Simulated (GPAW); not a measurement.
# Pd L₃ ELNES/XANES of LiPd (P-6m2) from DFT

How does the Pd L₃ edge of LiPd (P-6m2) move when the bonds are compressed or stretched?

Main program and level: GPAW 26.7.0; X-ray absorption from dipole matrix elements to empty bands, plane-wave PAW LDA.

## Step 1: The starting structure

Symmetry: P-6m2, No. 187, hexagonal system. Conventional cell: a = 2.767 Å, b = 2.767 Å, c = 4.131 Å, α = 90.00°, β = 90.00°, γ = 120.00°. Nearest to Pd lie 6 Li at 2.61 Å and 6 Pd at 2.77 Å. Li has 6 Pd at 2.61 Å and 6 Li at 2.77 Å nearest. Farther neighbours are not listed.

As a file:

```xyz
2
Lattice="2.7673 0.0000 0.0000 -1.3837 2.3966 0.0000 0.0000 0.0000 4.1306" Properties=species:S:1:pos:R:3 pbc="T T T"
Pd    0.0000    1.5977    2.0653
Li    0.0000    0.0000    0.0000
```

## Step 2: Ground state of the crystal

The ground state comes first: it tells whether the system has a gap, which decides how the excited electron is treated.

Contents of scf.py:

```python
import numpy as np
from ase import Atoms
from ase.parallel import parprint, paropen
from gpaw import GPAW, PW, FermiDirac, Mixer, MixerDif, setup_paths
from gpaw.test import gen
setup_paths.insert(0, '.')
gen('Pd', name='nch2p', xcname='LDA', corehole=(2, 1, 0), write_xml=True)
from gpaw.mpi import world
world.barrier()

atoms = Atoms('PdLi',
    cell=[[2.7673, 0, 0],
     [-1.38365, 2.3965521, 0],
     [0, 0, 4.1306]],
    scaled_positions=[[0.33333333, 0.66666667, 0.5],
     [0, 0, 0]],
    pbc=True)
atoms.calc = calc = GPAW(legacy_gpaw=True, mode=PW(500), xc='LDA', setups={0: 'nch2p'},
    kpts={'size': (10, 10, 6), 'gamma': True}, occupations=FermiDirac(0.05),
    charge=0, mixer=Mixer(0.1, 5, 50), maxiter=150,
    convergence={'density': 0.0001}, txt='scf.txt')
energy = atoms.get_potential_energy() + calc.get_reference_energy()
ef = calc.get_fermi_level()
out = dict(energy=energy, fermi=ef, forces=atoms.get_forces().tolist())
parprint(f'all-electron energy {energy:.4f} eV, Fermi level {ef:.4f} eV')
ev = np.array([[calc.get_eigenvalues(k, s) for k in range(len(calc.get_ibz_k_points()))] for s in range(calc.get_number_of_spins())])
out['homo'], out['lumo'], out['counts'] = ev[ev < ef].max(), ev[ev > ef].min(), sorted(set((ev < ef).sum((0, 2)).tolist()))
out['filled'] = (ev[:, 0] < ef).sum(1).tolist()
import json
with paropen('out.json', 'w') as f:
    json.dump(out, f)
```

Run with:

```bash
$ OMP_NUM_THREADS=1 mpirun -n 2 gpaw python scf.py
```

Numbers of over 12 decimals in the logs are rounded to 6 here.

The log of the run:

```text
Input parameters:
  convergence: {density: 0.0001}
  kpts: {gamma: True,
         size: (10, 10, 6)}
  maxiter: 150
  mixer: {backend: pulay,
          beta: 0.1,
          method: separate,
          nmaxold: 5,
          weight: 50}
  mode: {ecut: 500.0,
         name: pw}
  occupations: {fixmagmom: False,
                name: fermi-dirac,
                width: 0.05}
  setups: {0: nch2p}

Initialize ...

[... PAW data sets ...]

Reference energy: -137297.686893  # eV

Spin-paired calculation

[... convergence settings ...]
Symmetries present (total): 12
  [... symmetry matrices ...]

600 k-points: 10 x 10 x 6 Monkhorst-Pack grid + [1/20,1/20,1/12]
56 k-points in the irreducible part of the Brillouin zone
       k-points in crystal coordinates                weights
   0:     0.00000000    0.00000000    0.00000000          1/600
   1:     0.00000000    0.00000000    0.16666667          2/600
   2:     0.00000000    0.00000000    0.33333333          2/600
   3:     0.00000000    0.00000000    0.50000000          1/600
   4:     0.10000000    0.00000000    0.00000000          6/600
   5:     0.10000000    0.00000000    0.16666667         12/600
   6:     0.10000000    0.00000000    0.33333333         12/600
   7:     0.10000000    0.00000000    0.50000000          6/600
   8:     0.20000000   -0.10000000    0.00000000          6/600
   9:     0.20000000   -0.10000000    0.16666667         12/600
          ...
  55:     0.50000000    0.50000000    0.50000000          3/600

Wave functions: Plane wave expansion
  Cutoff energy: 500.000 eV
  Number of coefficients (min, max): 675, 717
  Pulay-stress correction: 0.000000 eV/Ang^3 (de/decut=0.000000)
  Using FFTW library
  Wavefunction extrapolation:
    Improved wavefunction reuse through dual PAW basis

Occupation numbers: Fermi-Dirac:
  width: 0.0500  # eV

Eigensolver
   Davidson(niter=2)

Densities:
  Coarse grid: 15*15*24 grid
  Fine grid: 30*30*48 grid
  Total Charge: 0.000000

Density mixing:
  Method: separate
  Backend: pulay
  Linear mixing parameter: 0.1
  old densities: 5
  Width of damping distribution: 1.1
  Damping of long wavelength oscillations: 50

[... Hamiltonian set-up ...]
Number of atoms: 2
Number of atomic orbitals: 16
Number of bands in calculation: 15
Number of valence electrons: 17
Bands to converge: occupied

... initialized

Initializing position-dependent things.

Density initialized from atomic densities
Creating initial wave functions:
  15 bands from LCAO basis set

        Pd

       Li

Atomic positions and initial magnetic moments

Positions:
   0 Pd    -0.000000    1.597701    2.065300    ( 0.0000,  0.0000,  0.0000)
   1 Li     0.000000    0.000000    0.000000    ( 0.0000,  0.0000,  0.0000)

Unit cell:
           periodic     x           y           z      points  spacing
  1. axis:    yes    2.767300    0.000000    0.000000    15     0.1598
  2. axis:    yes   -1.383650    2.396552    0.000000    15     0.1598
  3. axis:    yes    0.000000    0.000000    4.130600    24     0.1721

  Lengths:   2.767300   2.767300   4.130600
  Angles:   90.000000  90.000000 120.000000

Effective grid spacing dv^(1/3) = 0.1718

iter:   1   -11.674952
iter:   2    -8.971513   -1.10  -0.90
iter:   3    -8.127298   -0.88  -1.16
iter:   4    -8.098693   -3.10  -1.69
iter:   5    -8.061816   -2.55  -1.72
iter:   6    -8.057298   -2.85  -2.28
iter:   7    -8.057016c  -3.92  -2.56
iter:   8    -8.055533c  -3.61  -2.58
iter:   9    -8.054942c  -3.88  -2.67
iter:  10    -8.054900c  -5.00  -3.17
iter:  11    -8.054905c  -5.48  -3.59
iter:  12    -8.054910c  -5.70  -3.67
iter:  13    -8.054908c  -6.37  -4.22c
iter:  14    -8.054909c  -6.98  -4.63c
iter:  15    -8.054908c  -7.54c -4.59c

Converged after 15 iterations.

Dipole moment: (-2.725188, 1.573388, 0.000000) |e|*Ang

Energy contributions relative to reference atoms: (reference = -137297.686893)

Kinetic:         -2.339361
Potential:       -1.557506
External:        +0.000000
XC:              -3.947276
Entropy (-ST):   -0.009665
Local:           -0.205934
SIC:             +0.000000
--------------------------
Free energy:     -8.059740
Extrapolated:    -8.054908

Showing only first 2 kpts
 Kpt  Band  Eigenvalues  Occupancy
  0     6      2.92617    2.00000
  0     7      4.47713    2.00000
  0     8      4.47713    2.00000
  0     9      6.75508    0.00000

  1     6      2.93000    2.00000
  1     7      4.46362    2.00000
  1     8      4.46362    2.00000
  1     9      6.01189    0.00021

Fermi level: 5.55277

No gap
No difference between direct/indirect transitions

Forces in eV/Ang:
  0 Pd   -0.00000    0.00000    0.00000
  1 Li   -0.00000   -0.00000    0.00000
Scalar-relativistic atomic LDA calculation for Pd (Palladium, Z=46)
Core hole in 2p state (2p occupation: 6.0)
600 radial gridpoints.
|------------------------------------------------|
|------------------------------------------------|
[... the atom generator's iteration count ...]

Energy contributions:
-------------------------
Kinetic:    +5219.350603
XC:          -139.064266
Potential: -10118.547820
-------------------------
Total:      -5038.261483

state      eigenvalue         ekin         rmax
-----------------------------------------------
1s^2.0 :  -885.714847  1123.525566        0.021
2s^2.0 :  -129.403722   230.760054        0.117
2p^6.0 :  -116.220102   221.001669        0.093
3s^2.0 :   -23.311760    63.446738        0.342
3p^6.0 :   -18.958065    58.968997        0.335
3d^10.0:   -11.979024    53.022437        0.282
4s^2.0 :    -3.135499    15.783336        0.850
4p^6.0 :    -1.887839    12.966057        0.909
4d^10.0:    -0.158303     6.447451        1.100
5p^0.0 :    -0.013094     0.359513        4.109
5s^0.0 :    -0.132445     1.206553        2.657
-----------------------------------------------
(units: Bohr and Hartree)

Generating PAW setup
Kinetic energy of the core from tauc = 5197.126256092365
Cutoffs:
rc(s)=2.320
rc(p)=2.570
rc(d)=2.320
rc(vbar)=2.300
rc(comp)=2.250
rc(nct)=2.570

Kinetic energy of the core states: 5077.079754
Charge: 0.0
Core electrons: 30.0
Valence electrons: 16.0
Pseudo-core charge: 0.075350
Shape function alpha=1.975
Pseudo-electron charge 5.689187
state    eigenvalue         norm
--------------------------------
5s(0) :    -0.132445     1.011511
*s    :     0.867555
4p(6) :    -1.887839     0.106328
5p(0) :    -0.013094     0.999271
4d(10):    -0.158303     0.497587
*d    :     0.841697
--------------------------------

Diagonalizing with gridspacing h=0.050

state   all-electron     PAW
-------------------------------
5s:      -0.132445    -0.132631
4p:      -1.887839    -1.888259
4d:      -0.158303    -0.159049
*f:                    0.072864
-------------------------------
all-electron energy -137305.7418 eV, Fermi level 5.5528 eV
```

Elapsed: 13 s, on 2 MPI ranks of Arm Neoverse V1, shared host; peak memory 0.16 GiB; 24 s of CPU time.

The mesh shows no gap, so the system is treated as a metal and the core electron is put at the Fermi level (neutral cell).

## Step 3: Supercell without a hole, the energy reference

The photon energy needs a difference of total energies, so the cell and mesh of the coming hole run are first run without a hole.

Changes to scf.py since step 2:

```diff
@@ -10,11 +10,25 @@
 
-atoms = Atoms('PdLi',
-    cell=[[2.7673, 0, 0],
-     [-1.38365, 2.3965521, 0],
-     [0, 0, 4.1306]],
-    scaled_positions=[[0.33333333, 0.66666667, 0.5],
-     [0, 0, 0]],
+atoms = Atoms('Pd8Li8',
+    cell=[[0, -4.7931042, -4.1306],
+     [0, 4.7931042, -4.1306],
+     [5.5346, 0, 4.1306]],
+    scaled_positions=[[0.58333333, 0.91666667, 0],
+     [0.08333333, 0.41666667, 0],
+     [0.83333333, 0.16666667, 0.5],
+     [0.45833333, 0.29166667, 0.25],
+     [0.20833333, 0.04166667, 0.75],
+     [0.33333333, 0.66666667, 0.5],
+     [0.95833333, 0.79166667, 0.25],
+     [0.70833333, 0.54166667, 0.75],
+     [0, 0, 0],
+     [0.5, 0.5, 0],
+     [0.25, 0.25, 0.5],
+     [0.875, 0.375, 0.25],
+     [0.625, 0.125, 0.75],
+     [0.75, 0.75, 0.5],
+     [0.375, 0.875, 0.25],
+     [0.125, 0.625, 0.75]],
     pbc=True)
 atoms.calc = calc = GPAW(legacy_gpaw=True, mode=PW(500), xc='LDA', setups={0: 'nch2p'},
-    kpts={'size': (10, 10, 6), 'gamma': True}, occupations=FermiDirac(0.05),
+    kpts={'size': (3, 3, 3), 'gamma': True}, occupations=FermiDirac(0.1),
     charge=0, mixer=Mixer(0.1, 5, 50), maxiter=150,
```

The log of the run:

```text
Input parameters:
  convergence: {density: 0.0001}
  kpts: {gamma: True,
         size: (3, 3, 3)}
  maxiter: 150
  mixer: {backend: pulay,
          beta: 0.1,
          method: separate,
          nmaxold: 5,
          weight: 50}
  mode: {ecut: 500.0,
         name: pw}
  occupations: {fixmagmom: False,
                name: fermi-dirac,
                width: 0.1}
  setups: {0: nch2p}

Initialize ...

[...]
<dir> UserWarning: Initial realspace grid (35,35,36) inconsistent with symmetries.
  warnings.warn(
<dir> UserWarning: Using symmetrized grid: (36,36,36).

  warnings.warn('Using symmetrized grid: ({},{},{}).\n'.format(*N_c))
<dir> UserWarning: Initial realspace grid (35,35,36) inconsistent with symmetries.
  warnings.warn(
<dir> UserWarning: Using symmetrized grid: (36,36,36).

  warnings.warn('Using symmetrized grid: ({},{},{}).\n'.format(*N_c))
all-electron energy -1098446.2576 eV, Fermi level 5.6936 eV
[key lines of the parts left out:]
Converged after 16 iterations.
Dipole moment: (-0.000000, -0.682985, -0.000000) |e|*Ang
Free energy:    -64.832445
Fermi level: 5.69364
```

Elapsed: 1.7 min, on 2 MPI ranks; peak memory 0.38 GiB; 3.4 min of CPU time.

Reference energy: -1098446.258 eV with the cores included.

(Continued in part 2 of 3.)

[Banner, clock and machine lines of the logs are left out without a mark of their own.]

[Logs are printed without paths, hosts, clocks, repeated set-up lines and the standing remarks that a program may print on its own settings, such as how far it seeks lower states.]

[Hosts, paths, dates, database ids (printed as entryN), source tags and the programs' standing remarks are cut or masked in the printed files.]

[Lists of maxima count a maximum above −3 eV only where it reaches 4 % of the highest in the window and stands out from its surroundings by 2 % of it (1.5 % where it reaches 55 %); shoulders and weaker maxima are passed over, and of the rest the first, up to two pre-edge ones and the few strongest are named.]
